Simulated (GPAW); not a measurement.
# Bands by layer and vacuum level of monolayer T-ZrS2

Aim: the bands that angle-resolved photoemission would see on monolayer T-ZrS2, and the vacuum level.

Program: GPAW 26.7.0. Level of theory: DFT, PBEsol, PAW datasets of GPAW, plane waves, scalar-relativistic. Results are calculated unless marked as measured.

### 1. Starting point

The cell holds 3 atoms: 2 S and 1 Zr. Cell: a = 3.630 Å, b = 3.630 Å, c = 17.916 Å, α = 90.0°, β = 90.0°, γ = 120.0°. It derives from ZrS2. How the cell was made: sheets cut from a layered crystal; 1 sheet. Regions: L1, 1 atom (1 S); L2, 1 atom (1 Zr); L3, 1 atom (1 S). Vacuum lies along c.

Coordinates:

```cif
data_structure
_symmetry_space_group_name_H-M 'P 1'
_symmetry_Int_Tables_number 1
_cell_length_a 3.6300
_cell_length_b 3.6300
_cell_length_c 17.9156
_cell_angle_alpha 90.000
_cell_angle_beta 90.000
_cell_angle_gamma 120.000
_cell_volume 204.44
loop_
_atom_site_label
_atom_site_type_symbol
_atom_site_fract_x
_atom_site_fract_y
_atom_site_fract_z
_atom_site_occupancy
S1 S 0.33333 0.66667 0.58137 1
Zr2 Zr 0.00000 0.00000 0.50000 1
S3 S 0.66667 0.33333 0.41863 1
```

### 2. Relaxation

Levels and vacuum steps follow bond lengths, so the atoms are relaxed first.

File run.py:

```python
import json
import numpy as np
from ase import Atoms
from ase.parallel import paropen
from gpaw import GPAW, PW, FermiDirac, Mixer, MixerDif, setup_paths
from ase.constraints import FixAtoms
from ase.optimize import BFGS

setup_paths.insert(0, '.')
atoms = Atoms(['S', 'Zr', 'S'],
              cell=[[3.629999, 0.0, 0.0], [-1.815, 3.143671, 0.0], [0.0, 0.0, 17.91564]],
              scaled_positions=[[0.333333, 0.666667, 0.581371], [0.0, 0.0, 0.5], [0.666667, 0.333333, 0.418629]],
              pbc=(True, True, True))
params = dict(mode=PW(420),
              xc='PBEsol',
              kpts={'size': (6, 6, 1), 'gamma': True},
              occupations=FermiDirac(0.02),
              nbands=-8,
              maxiter=200,
              txt='gs.txt',
              mixer=Mixer(0.05, 8, 80))
atoms.calc = calc = GPAW(**params)
opt = BFGS(atoms, trajectory='relax.traj', logfile='relax.log')
done = opt.run(fmax=0.03, steps=45)
atoms.get_potential_energy()
ef = calc.get_fermi_level()
nk, ns = len(calc.get_ibz_k_points()), calc.get_number_of_spins()
out = dict(free=atoms.get_potential_energy(force_consistent=True), ef=ef, nel=calc.get_number_of_electrons(), cell=atoms.cell[:], frac=atoms.get_scaled_positions(wrap=False),
           eig=[[calc.get_eigenvalues(k, s) for k in range(nk)] for s in range(ns)], forces=atoms.get_forces(apply_constraint=False), done=bool(done))
out['v'] = calc.get_electrostatic_potential().mean(axis=(0, 1))
with paropen('out.json', 'w') as f:
    json.dump(out, f, default=lambda a: a.tolist())
```

Run with:

```bash
$ gpaw-setup -f PBEsol S > setup.log
$ gpaw-setup -f PBEsol Zr > setup.log
$ OMP_NUM_THREADS=1 mpirun -n 4 gpaw python run.py > run.log
```

Numbers of over 12 decimals in the logs are rounded to 6 here.

What it wrote:

```text
__  _  _
 | _ |_)|_||  |
 |__||  | ||/\| - 26.7.0

units:  Angstrom and eV
cores:  4
OpenMP: True

Versions:

Paths:

Git-hashes:

OMP_NUM_THREADS: 1

Environment variables:
  GPAW_CPUPY:          False
  GPAW_DEBUG:          False
  GPAW_MPI_BACKEND:    cgpaw
  GPAW_MPI_OPTIONS:    None
  GPAW_NO_C_EXTENSION: False
  GPAW_NO_GPU_MPI:     False
  GPAW_TRACE:          False
  GPAW_USE_GPUS:       False

Input parameters:
  mode=PW(ecut=420.0),
  kpts=MonkhorstPack(size=(6, 6, 1), gamma=True),
  maxiter=200,
  mixer=Pulay(name='pulay', nmaxold=8, beta=0.05, weight=80, sigma=0.015, g_ss=None),
  nbands=-8,
  occupations=Occupations(name='fermi-dirac', width=0.02, fixmagmom=False),
  xc=XC(name='PBEsol')

Diagonalizing LCAO Hamiltonian
Converting LCAO to pw mode

         S

       Zr
            S

Atoms  # Å, Bohr magnetons
|   | symbol |         x |        y |         z |    initial magnetic moments |
|---|--------|-----------|----------|-----------|-----------------------------|
| 0 |      S | -0.000002 | 2.095782 | 10.415634 | ( 0.0000,  0.0000,  0.0000) |
| 1 |     Zr |  0.000000 | 0.000000 |  8.957820 | ( 0.0000,  0.0000,  0.0000) |
| 2 |      S |  1.815001 | 1.047889 |  7.500006 | ( 0.0000,  0.0000,  0.0000) |

Unit cell  # Å
| periodic |         x |        y |         z |   lengths |     angles |
|----------|-----------|----------|-----------|-----------|------------|
|      yes |  3.629999 | 0.000000 |  0.000000 |  3.629999 |  90.000000 |
|      yes | -1.815000 | 3.143671 |  0.000000 |  3.629999 |  90.000000 |
|      yes |  0.000000 | 0.000000 | 17.915640 | 17.915640 | 120.000010 |

Number of symmetries: 2
Symmetry operations  # r_c * U_cc + t_c -> r_c
|   | kind |            matrix            |
|---|------|------------------------------|
| 0 |  E   |  1, 0, 0,  0, 1, 0,  0, 0, 1 |
| 1 |  i   | -1, 0, 0,  0,-1, 0,  0, 0,-1 |

BZ-sampling:
  Number of BZ points: 36
  Number of IBZ points: 20

  Monkhorst-Pack size: [6, 6, 1]
  Monkhorst-Pack shift: [0.083333, 0.083333, 0.0]

K-points  # in reciprocal-cell coordinates
|     |                                coordinates |     weight |
|-----|--------------------------------------------|------------|
|   0 | (  0.00000000,   0.00000000,   0.00000000) | 0.02777778 |
|   1 | (  0.00000000,   0.16666667,   0.00000000) | 0.05555556 |
|   2 | (  0.00000000,   0.33333333,   0.00000000) | 0.05555556 |
|   3 | (  0.00000000,   0.50000000,   0.00000000) | 0.02777778 |
|   4 | (  0.16666667,  -0.33333333,   0.00000000) | 0.05555556 |
|   5 | (  0.16666667,  -0.16666667,   0.00000000) | 0.05555556 |
|   6 | (  0.16666667,   0.00000000,   0.00000000) | 0.05555556 |
|   7 | (  0.16666667,   0.16666667,   0.00000000) | 0.05555556 |
|   8 | (  0.16666667,   0.33333333,   0.00000000) | 0.05555556 |
|   9 | (  0.16666667,   0.50000000,   0.00000000) | 0.05555556 |
| ... |                                            |            |
|  19 | (  0.50000000,   0.50000000,   0.00000000) | 0.02777778 |

Plane wave coefficients: 4062
Cutoff: 420.0 eV

Spin-components: 1 (collinear spins)
Bands:           20
Projectors:      16
Spin-degeneracy: 2
Datatype:        complex128

  Storage: CPU
  Wave functions: 25_107_200 bytes (6_276_800 per core)
  Projectors: 28_873_280 bytes (7_218_320 per core)

Parallelization:
  kpt:    4
  domain: 1
  band:   1

Density:
  Valence electrons: 24.0
  Components: 1
  Grid points: [18 18 90]
  Charge: 0.0  # |e|

Potential:
  Grid points: [18 18 90]

species:
  S:
    name:    Sulfur
    Z:       16.0
    valence: 6
    core:    10
    charge:  0.0  # [|e|]
    compensation charges:
      type: gauss
      rc: 0.24  # [Å]
      lmax: 2
    cutoffs:
      filter: 1.77  # [Å]
      core: 1.66  # [Å]
    projectors
    | kind |    occ | energy [eV] | rcut [Å] |
    |------|--------|-------------|----------|
    |   3s |  2.000 |     -17.192 |    0.974 |
    |   3p |  4.000 |      -6.978 |    0.979 |
    |    s |        |      10.020 |    0.974 |
    |    p |        |      20.234 |    0.979 |
    |    d |        |       0.000 |    0.900 |

    Using partial waves for S as LCAO basis

  Zr:
    name:    Zirconium
    Z:       40.0
    valence: 12
    core:    28
    charge:  0.0  # [|e|]
    compensation charges:
      type: gauss
      rc: 0.40  # [Å]
      lmax: 2
    cutoffs:
      filter: 2.39  # [Å]
      core: 1.59  # [Å]
    projectors
    | kind |    occ | energy [eV] | rcut [Å] |
    |------|--------|-------------|----------|
    |   4s |  2.000 |     -54.429 |    1.323 |
    |   5s |  2.000 |      -4.463 |    1.323 |
    |   4p |  6.000 |     -32.434 |    1.334 |
    |   5p |  0.000 |      -1.454 |    1.334 |
    |   4d |  2.000 |      -3.613 |    1.244 |
    |    d |        |      23.598 |    1.244 |

    Using partial waves for Zr as LCAO basis

Reference energy: -119518.249540  # eV

eigensolver:
  PPCG
  Converge bands: occupied
  niter=2

density mixing:
  Pulay-Mixer
  Linear mixing parameters: 0.05
  Old densities: 8
  Fourier metric: weight=80, sigma=0.015

occupation numbers:
  Fermi-Dirac:
    width: 0.0200  # eV

poisson solver:
  ecut: 3360.0  # eV

xc functional:
  name: PBEsol with 2 nearest neighbor stencil

Initialization done in: 2.764 s

convergence criteria:
- Maximum [total energy] change in last 3 cyles: 0.0005 eV / valence electron
- Maximum integral of absolute [dens]ity change: 0.0001 electrons / valence electron
- Maximum integral of absolute [eigenst]ate change: 4e-08 eV^2 / valence electron
maximum number of iterations: 200

SCF iterations
|iter     |     time |      energy | eigst |  dens |
|---------|----------|-------------|-------|-------|
|iter:   1|       0s |  -22.001429 | +0.35 |       |
|iter:   2|       1s |  -21.875239 | -1.29 | -1.05 |
|iter:   3|       2s |  -21.364295 | -1.30 | -1.09 |
|iter:   4|       3s |  -21.322678 | -2.25 | -1.39 |
|iter:   5|       4s |  -21.303618 | -2.19 | -1.49 |
|iter:   6|       4s |  -21.328535 | -2.32 | -1.73 |
|iter:   7|       5s |  -21.301898 | -2.49 | -1.86 |
|iter:   8|       6s |  -21.301902 | -3.96 | -2.76 |
|iter:   9|       7s |  -21.301783c| -4.18 | -2.88 |
|iter:  10|       8s |  -21.301762c| -5.38 | -3.26 |
|iter:  11|       8s |  -21.301759c| -5.82 | -3.55 |
|iter:  12|       9s |  -21.301759c| -6.54 | -3.96 |
|iter:  13|      10s |  -21.301759c| -7.50c| -4.49c|

Converged in 13 steps
SCF loop duration: 10.065 s (0.774 s/step)
Energy contributions relative to reference atoms: (reference = -119518.249540)

Energy contributions:
  Kinetic:          18.057111
  Coulomb:         -21.439379
  Zero:              0.274064
[...]
|iter:   5|      14s |  -21.302212c| -5.85 | -3.83 |
|iter:   6|      15s |  -21.302208c| -6.07 | -3.82 |
|iter:   7|      16s |  -21.302207c| -7.23 | -4.08c|
|iter:   8|      16s |  -21.302207c| -7.33 | -4.30c|
|iter:   9|      17s |  -21.302207c| -7.64c| -4.94c|

Converged in 9 steps
SCF loop duration: 6.761 s (0.751 s/step)
Energy contributions relative to reference atoms: (reference = -119518.249540)

Energy contributions:
  Kinetic:          18.220229
  Coulomb:         -21.566422
  Zero:              0.270944
  External:          0.000000
  Xc:              -18.226958
  Entropy:          -0.000000
  Spinorbit:         0.000000
  ----------------------------
  Free energy:     -21.302207
  Extrapolated:    -21.302207

dipole moment: (-6.632338, -11.487549, -0.000077)  # |e|*Ang

Fermi level: -2.062
Eigenvalues  # (at kpt = [0.000, 0.000, 0.000])
| band index |      eig [eV] | occ [0-2] |
|------------|---------------|-----------|
[...]
|        ... |               |           |
[...]
Gap: 0.997 eV
Transition (v -> c):
  (s=0, k=0, n=11, [0.00, 0.00, 0.00]) -> (s=0, k=19, n=12, [0.50, 0.50, 0.00])
Direct/indirect transitions are different
Direct gap: 1.603 eV
Transition at: (s=0, k=0, n=11, [0.00, 0.00, 0.00])

Forces  # eV/Ang
|        x |        y |        z |
|----------|----------|----------|
|  0.00002 |  0.00001 | -0.11264 |  # S    0
|  0.00000 |  0.00000 |  0.00000 |  # Zr   1
| -0.00002 | -0.00001 |  0.11264 |  # S    2

Force computation time: 0.089  # s

         S

       Zr
            S

Atoms  # Å, Bohr magnetons
|   | symbol |         x |        y |         z |    initial magnetic moments |
|---|--------|-----------|----------|-----------|-----------------------------|
| 0 |      S | -0.000001 | 2.095783 | 10.400407 | ( 0.0000,  0.0000,  0.0000) |
| 1 |     Zr |  0.000000 | 0.000000 |  8.957820 | ( 0.0000,  0.0000,  0.0000) |
| 2 |      S |  1.815000 | 1.047888 |  7.515233 | ( 0.0000,  0.0000,  0.0000) |

Unit cell  # Å
| periodic |         x |        y |         z |   lengths |     angles |
|----------|-----------|----------|-----------|-----------|------------|
|      yes |  3.629999 | 0.000000 |  0.000000 |  3.629999 |  90.000000 |
|      yes | -1.815000 | 3.143671 |  0.000000 |  3.629999 |  90.000000 |
|      yes |  0.000000 | 0.000000 | 17.915640 | 17.915640 | 120.000010 |

Initialization done in: 0.262 s

convergence criteria:
- Maximum [total energy] change in last 3 cyles: 0.0005 eV / valence electron
- Maximum integral of absolute [dens]ity change: 0.0001 electrons / valence electron
- Maximum integral of absolute [eigenst]ate change: 4e-08 eV^2 / valence electron
maximum number of iterations: 200

SCF iterations
|iter     |     time |      energy | eigst |  dens |
|---------|----------|-------------|-------|-------|
|iter:   1|      18s |  -21.313482c| -2.52 |       |
|iter:   2|      19s |  -21.311119c| -4.22 | -2.31 |
|iter:   3|      20s |  -21.305268c| -2.85 | -2.39 |
|iter:   4|      20s |  -21.304577c| -4.51 | -2.72 |
|iter:   5|      21s |  -21.303447c| -4.14 | -2.97 |
|iter:   6|      22s |  -21.303194c| -4.41 | -2.96 |
|iter:   7|      23s |  -21.303167c| -5.75 | -3.29 |
|iter:   8|      24s |  -21.303156c| -5.73 | -3.45 |
|iter:   9|      24s |  -21.303156c| -6.80 | -4.07c|
|iter:  10|      25s |  -21.303156c| -7.75c| -4.28c|

Converged in 10 steps
SCF loop duration: 8.043 s (0.804 s/step)
Energy contributions relative to reference atoms: (reference = -119518.249540)

Energy contributions:
  Kinetic:          19.415635
  Coulomb:         -22.521886
  Zero:              0.268255
  External:          0.000000
  Xc:              -18.465160
  Entropy:          -0.000000
  Spinorbit:         0.000000
  ----------------------------
  Free energy:     -21.303156
  Extrapolated:    -21.303156

dipole moment: (-6.631949, -11.486875, -0.000069)  # |e|*Ang

Fermi level: -2.007
Eigenvalues  # (at kpt = [0.000, 0.000, 0.000])
| band index |      eig [eV] | occ [0-2] |
|------------|---------------|-----------|
[...]
|        ... |               |           |
[...]
Gap: 1.039 eV
Transition (v -> c):
  (s=0, k=0, n=11, [0.00, 0.00, 0.00]) -> (s=0, k=19, n=12, [0.50, 0.50, 0.00])
Direct/indirect transitions are different
Direct gap: 1.607 eV
Transition at: (s=0, k=0, n=11, [0.00, 0.00, 0.00])

Forces  # eV/Ang
|        x |        y |        z |
|----------|----------|----------|
|  0.00000 |  0.00000 |  0.04904 |  # S    0
|  0.00000 |  0.00000 |  0.00000 |  # Zr   1
| -0.00000 | -0.00000 | -0.04904 |  # S    2

Force computation time: 0.108  # s

         S

       Zr
            S

Atoms  # Å, Bohr magnetons
|   | symbol |         x |         y |         z |    initial magnetic moments |
|---|--------|-----------|-----------|-----------|-----------------------------|
| 0 |      S | -0.000001 |  2.095783 | 10.404471 | ( 0.0000,  0.0000,  0.0000) |
| 1 |     Zr |  0.000000 | -0.000000 |  8.957820 | ( 0.0000,  0.0000,  0.0000) |
| 2 |      S |  1.815000 |  1.047888 |  7.511169 | ( 0.0000,  0.0000,  0.0000) |

Unit cell  # Å
| periodic |         x |        y |         z |   lengths |     angles |
|----------|-----------|----------|-----------|-----------|------------|
|      yes |  3.629999 | 0.000000 |  0.000000 |  3.629999 |  90.000000 |
|      yes | -1.815000 | 3.143671 |  0.000000 |  3.629999 |  90.000000 |
|      yes |  0.000000 | 0.000000 | 17.915640 | 17.915640 | 120.000010 |

Initialization done in: 0.260 s

convergence criteria:
- Maximum [total energy] change in last 3 cyles: 0.0005 eV / valence electron
- Maximum integral of absolute [dens]ity change: 0.0001 electrons / valence electron
- Maximum integral of absolute [eigenst]ate change: 4e-08 eV^2 / valence electron
maximum number of iterations: 200

SCF iterations
|iter     |     time |      energy | eigst |  dens |
|---------|----------|-------------|-------|-------|
|iter:   1|      26s |  -21.304218c| -3.58 |       |
|iter:   2|      27s |  -21.304012c| -5.29 | -2.84 |
|iter:   3|      28s |  -21.303494c| -3.96 | -2.92 |
|iter:   4|      29s |  -21.303433c| -5.58 | -3.24 |
|iter:   5|      30s |  -21.303329c| -5.17 | -3.49 |
|iter:   6|      31s |  -21.303311c| -5.33 | -3.47 |
|iter:   7|      31s |  -21.303304c| -6.30 | -3.69 |
|iter:   8|      32s |  -21.303303c| -6.59 | -3.99 |
|iter:   9|      33s |  -21.303303c| -7.68c| -4.49c|

Converged in 9 steps
SCF loop duration: 7.530 s (0.837 s/step)
Energy contributions relative to reference atoms: (reference = -119518.249540)

Energy contributions:
  Kinetic:          19.022949
  Coulomb:         -22.204567
  Zero:              0.269234
  External:          0.000000
  Xc:              -18.390920
  Entropy:          -0.000000
  Spinorbit:         0.000000
  ----------------------------
  Free energy:     -21.303303
  Extrapolated:    -21.303303

dipole moment: (-6.632074, -11.487092, 0.000175)  # |e|*Ang

Fermi level: -2.127
Eigenvalues  # (at kpt = [0.000, 0.000, 0.000])
| band index |      eig [eV] | occ [0-2] |
|------------|---------------|-----------|
[...]
|        ... |               |           |
[...]
|         12 |        -1.011 |     0.000 |
|         13 |        -1.011 |     0.000 |
|         14 |        -0.074 |     0.000 |
|         15 |         2.686 |     0.000 |
|         16 |         2.686 |     0.000 |
|         17 |         2.937 |     0.000 |
|         18 |         3.378 |     0.000 |
|         19 |         3.666 |     0.000 |

Gap: 1.026 eV
Transition (v -> c):
  (s=0, k=0, n=11, [0.00, 0.00, 0.00]) -> (s=0, k=19, n=12, [0.50, 0.50, 0.00])
Direct/indirect transitions are different
Direct gap: 1.606 eV
Transition at: (s=0, k=0, n=11, [0.00, 0.00, 0.00])

Forces  # eV/Ang
|        x |        y |        z |
|----------|----------|----------|
|  0.00001 |  0.00000 | -0.00661 |  # S    0
|  0.00000 |  0.00000 |  0.00000 |  # Zr   1
| -0.00001 | -0.00000 |  0.00661 |  # S    2

Force computation time: 0.097  # s
```

It took 39 s on 4 MPI ranks of Intel Xeon Platinum 8259CL at 2.50GHz (Skylake/Cascade Lake), shared host.

The steps of the relaxation:

```csv
step,energy less that of the first step (eV),largest force (eV/Å)
1,0.0000,0.1280
2,-0.0004,0.1126
3,-0.0014,0.0490
4,-0.0015,0.0066
```

The atoms that moved most (Å):

```csv
atom,dx,dy,dz,length
S1,0.000,0.000,-0.011,0.011
S3,0.000,0.000,0.011,0.011
```

Final coordinates:

```xyz
3
Lattice="3.6300 0.0000 0.0000 -1.8150 3.1437 0.0000 0.0000 0.0000 17.9156" Properties=species:S:1:pos:R:3
S     0.0000    2.0958   10.4045
Zr    0.0000    0.0000    8.9578
S     1.8150    1.0479    7.5112
```

A gap read on the k-mesh alone can miss the band edges.

This step gave:

| Property | Result |
| --- | --- |
| free energy | -21.30 eV |
| Fermi energy | -2.127 eV |
| gap on the k-mesh | 1.026 eV |
| ionisation potential, upper face | 6.376 eV |
| upper vacuum level less the lowest empty level (Kohn–Sham affinity) | 5.349 eV |
| ionisation potential, lower face | 6.376 eV |

The relaxation ends 0.5 meV an atom lower, with a reported largest force of 0.0066 eV/Å.

(Part 1 of 3 ends here.)

[Logs are printed without paths, hosts, clocks, repeated set-up lines and the standing remarks that a program may print on its own settings, such as how far it seeks lower states.]

[Hosts, paths, dates, database ids (printed as entryN), source tags and the programs' standing remarks are cut or masked in the printed files.]

[Maps of the electrostatic potential energy from the unnamed code leave out the sawtooth potential of an applied field or a dipole correction, so their vacuum need not be flat; work functions include it.]
